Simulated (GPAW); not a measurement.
# How KF (Carobbiite) absorbs and reflects light, part 2 of 2

Aim: the dielectric function of KF (Carobbiite), and the optical constants that follow from it.

GPAW 26.7.0; DFT, PBE, plane-wave PAW (GPAW data sets), scalar-relativistic, RPA, optical limit.

So far. Step 2 (Ground state): There is a gap, 6.18 eV on this mesh (points off the mesh can give less), so no carriers' term is needed.

### Step 4. Dielectric function, RPA (continued)

The loss function −Im 1/ε at q → 0, E ∥ x has structure finer than the step of the table below, so its rows give means over 0.5 eV, whole bins alone (the curve runs from 0 to 21.9 eV). Peaks (eV: height): 10.66: 0.499, 12.10: 0.437, 13.60: 0.537, 15.05: 0.327, 16.03: 0.371, 17.17: 0.248, 19.94: 0.586.

Values under the direct gap are tails of Lorentzian lines. The loss function −Im 1/ε at q → 0, E ∥ x by energy loss; means over each step:

energy loss (eV), loss function −Im 1/ε at q → 0, E ∥ x and a bar:
```
      0.5      0.000 
      1.0      0.000 
      1.5      0.000 
      2.0      0.001 
      2.5      0.001 
      3.0      0.001 
      3.5      0.001 
      4.0      0.002 
      4.5      0.002 
      5.0      0.003 
      5.5      0.004 
      6.0      0.010 #
      6.5      0.041 ##
      7.0      0.070 ####
      7.5      0.075 ####
      8.0      0.087 #####
      8.5      0.116 #######
      9.0      0.147 #########
      9.5      0.184 ###########
     10.0      0.236 ##############
     10.5      0.376 ######################
     11.0      0.286 #################
     11.5      0.231 #############
     12.0      0.385 ######################
     12.5      0.309 ##################
     13.0      0.313 ##################
     13.5      0.436 #########################
     14.0      0.449 ##########################
     14.5      0.193 ###########
     15.0      0.254 ###############
     15.5      0.238 ##############
     16.0      0.353 ####################
     16.5      0.260 ###############
     17.0      0.222 #############
     17.5      0.164 #########
     18.0      0.182 ###########
     18.5      0.245 ##############
     19.0      0.409 ########################
     19.5      0.468 ###########################
     20.0      0.518 ##############################
     20.5      0.276 ################
     21.0      0.175 ##########
     21.5      0.236 ##############
```

The reflectivity at normal incidence, E ∥ x has structure finer than the step of the table below, so its rows give means over 0.5 eV, whole bins alone (the curve runs from 0 to 21.9 eV). Peaks (eV: height): 7.85: 5.50, 9.96: 7.85, 10.52: 9.24, 11.79: 6.42, 13.51: 5.77, 15.73: 3.46, 18.85: 6.15.

Reflectivity at normal incidence, E ∥ x against photon energy; means over each step:

photon energy (eV), reflectivity at normal incidence, E ∥ x (%) and a bar from the least value:
```
      0.5       2.49 ########
      1.0       2.51 ########
      1.5       2.54 ########
      2.0       2.58 ########
      2.5       2.64 ########
      3.0       2.71 #########
      3.5       2.81 #########
      4.0       2.93 ##########
      4.5       3.09 ##########
      5.0       3.31 ###########
      5.5       3.62 #############
      6.0       4.20 ################
      6.5       4.67 ##################
      7.0       4.81 ##################
      7.5       4.91 ###################
      8.0       5.07 ####################
      8.5       5.95 ########################
      9.0       6.26 #########################
      9.5       6.61 ###########################
     10.0       7.20 #############################
     10.5       7.33 ##############################
     11.0       2.67 ########
     11.5       4.99 ###################
     12.0       5.10 ####################
     12.5       3.12 ###########
     13.0       3.64 #############
     13.5       4.87 ###################
     14.0       2.41 #######
     14.5       0.99 #
     15.0       2.63 ########
     15.5       2.40 #######
     16.0       2.75 #########
     16.5       1.34 ##
     17.0       1.83 #####
     17.5       1.83 #####
     18.0       2.98 ##########
     18.5       4.73 ##################
     19.0       5.46 #####################
     19.5       3.94 ##############
     20.0       2.71 #########
     20.5       0.84 
     21.0       1.34 ##
     21.5       2.32 #######
```

The Im ε, E ∥ x has structure finer than the step of the table below, so its rows give means over 1 eV, whole bins alone (the curve runs from 0 to 21.9 eV). Peaks (eV: height): without local fields 10.4: 1.86, 11.8: 1.46, 13.4: 1.32, 15.7: 0.845, 18.9: 2.88, 21.2: 3.78; with local fields 7.9: 0.666, 10.4: 1.75, 11.8: 1.34, 13.4: 1.22, 15.1: 0.821, 15.8: 0.858, 18.9: 1.30.

Values under the direct gap are tails of Lorentzian lines. Im ε, E ∥ x against photon energy; means over each step:

| photon energy (eV) | without local fields | with local fields |
| --- | --- | --- |
| 1 | 0.00132 | 0.00112 |
| 2 | 0.00281 | 0.00240 |
| 3 | 0.00477 | 0.00409 |
| 4 | 0.00782 | 0.00677 |
| 5 | 0.0143 | 0.0126 |
| 6 | 0.0964 | 0.0884 |
| 7 | 0.384 | 0.352 |
| 8 | 0.634 | 0.564 |
| 9 | 1.11 | 0.957 |
| 10 | 1.55 | 1.39 |
| 11 | 0.926 | 0.870 |
| 12 | 1.11 | 1.05 |
| 13 | 1.04 | 0.933 |
| 14 | 0.697 | 0.653 |
| 15 | 0.551 | 0.532 |
| 16 | 0.669 | 0.681 |
| 17 | 0.496 | 0.448 |
| 18 | 1.26 | 0.636 |
| 19 | 2.43 | 1.09 |
| 20 | 1.33 | 0.655 |
| 21 | 2.53 | 0.411 |

At chosen wavelengths:

| wavelength (nm) | n | k | R (%) | 1/α |
| --- | --- | --- | --- | --- |
| 1550 | 1.38 | 0.000 | 2.5 | 384 µm |
| 633 | 1.38 | 0.001 | 2.6 | 60 µm |
| 532 | 1.39 | 0.001 | 2.6 | 41 µm |
| 405 | 1.39 | 0.001 | 2.7 | 22 µm |
| 365 | 1.40 | 0.002 | 2.8 | 17 µm |
| 308 | 1.41 | 0.002 | 2.9 | 10 µm |
| 248 | 1.44 | 0.004 | 3.3 | 4.7 µm |

Below the direct gap, k and the depth come from the tails of the Lorentzian lines, not from transitions.

### Step 5. Outcome

```json
{"electronic dielectric constant ε∞, mean over x, y and z (by symmetry where fewer were run) (RPA)": "1.89", "main peak of Im epsilon, first axis": "10.5 eV"}
```

**Reading.** At this level (PBE, RPA) KF has ε∞ = 1.89 and n = 1.38 at 1550 nm, and Im ε peaks at 10.5 eV. On the mesh the gap is 6.18 eV and the least direct gap 6.18 eV. Local fields change the static value along x from 2.08 to 1.89 (-9 %). Distinct maxima of Im ε, read by a parabola through the highest points, lie at 10.02 eV (1.5), 10.47 eV (1.8), 11.82 eV (1.4) and 18.86 eV (1.3). Excitons and phonon-assisted transitions are missing; PBE gaps are as a rule too small, which pulls the onset down and ε∞ up. The sum runs over mesh points, so small or evenly spaced maxima can still be ripples of the mesh. In this version of GPAW the matrix elements of the optical limit are incomplete, which can lower ε − 1 by up to a tenth where first-row anions or d states rule, and shift it by more in d metals.

Measured cost of the runs behind these results (GPAW, PBE, KF, 2 atoms, cutoff 500 eV), all on 1 thread of Arm Neoverse V2, shared host:

| run | k-mesh | local-field cutoff | wall time |
| --- | --- | --- | --- |
| SCF | 7×7×7 | – | 3.7 s |
| states at fixed density | 11×11×11 | – | 24 s |
| dielectric function | 11×11×11 | 60 eV | 5.5 s |

Each time is that of one step. Some steps read the files of earlier runs, which need not all be listed here.

[Machine, clock and banner lines and Python warnings are left out of the logs.]

[Logs are printed without paths, hosts, clocks, repeated set-up lines and the standing remarks that a program may print on its own settings, such as how far it seeks lower states.]

[Hosts, paths, dates, database ids (printed as entryN), source tags and the programs' standing remarks are cut or masked in the printed files.]
